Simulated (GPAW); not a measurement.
**Quasiparticle gap of MgTe (Fm-3m) in GPAW**

Symmetry: Fm-3m, No. 225, cubic system. Conventional cell: a = 5.945 Å, b = 5.945 Å, c = 5.945 Å, α = 90.00°, β = 90.00°, γ = 90.00°. Nearest to Mg lie 6 Te at 2.97 Å. Te has 6 Mg at 2.97 Å nearest. Farther neighbours and most contacts between anions are not listed.

```
method               : DFT, LDA, plane waves, PAW (and 1 further level or step)
program              : GPAW 26.7.0
settings of one run  : cutoff 450 eV, GPAW PAW setups 1.2.1 data release, 4×4×4 k-mesh, nbands 481
cost                 : 3 runs, 82 s in all on 4 MPI ranks of Arm Neoverse V1, shared host (the runs of this entry)
notes                : The cell and positions are those that the Materials Project relaxed with its own functionals (PBE, PBE+U or r2SCAN), kept fixed. This is not the form that MgTe usually takes at ambient conditions. Limits: no spin-orbit coupling. Bands and cutoff are finite, so the gap is not at the basis limit. The miss can reach some tenths of an eV and take either sign; the mesh is an error of its own. The 4×4×4 mesh is coarse for this cell, which bears on the long-range parts of exchange and screening.
LDA gap              : 0.36 eV, indirect
G0W0 gap on the mesh : 1.13 eV
GW settings          : 4×4×4 mesh, 219 bands, screening to 150 eV, Godby-Needs plasmon pole
known limits         : not at the basis limit; no spin-orbit coupling; coarse k mesh
```

G0W0 moves the gap on the mesh from 0.36 eV to 1.13 eV (+0.77 eV), with Z of 0.78 and 0.80 at the edges. Only 2 of the mesh's irreducible points were corrected, so a valley elsewhere could overtake.

[Paths, hosts, dates, memory and timing lines, banners, echoed tables and standing remarks are left out of the program output.]

[Logs are printed without paths, hosts, clocks, repeated set-up lines and the standing remarks that a program may print on its own settings, such as how far it seeks lower states.]

[Runs of the session that timed out or met a known fault of the program may be left out.]

[Hosts, paths, dates, database ids (printed as entryN), source tags and the programs' standing remarks are cut or masked in the printed files.]
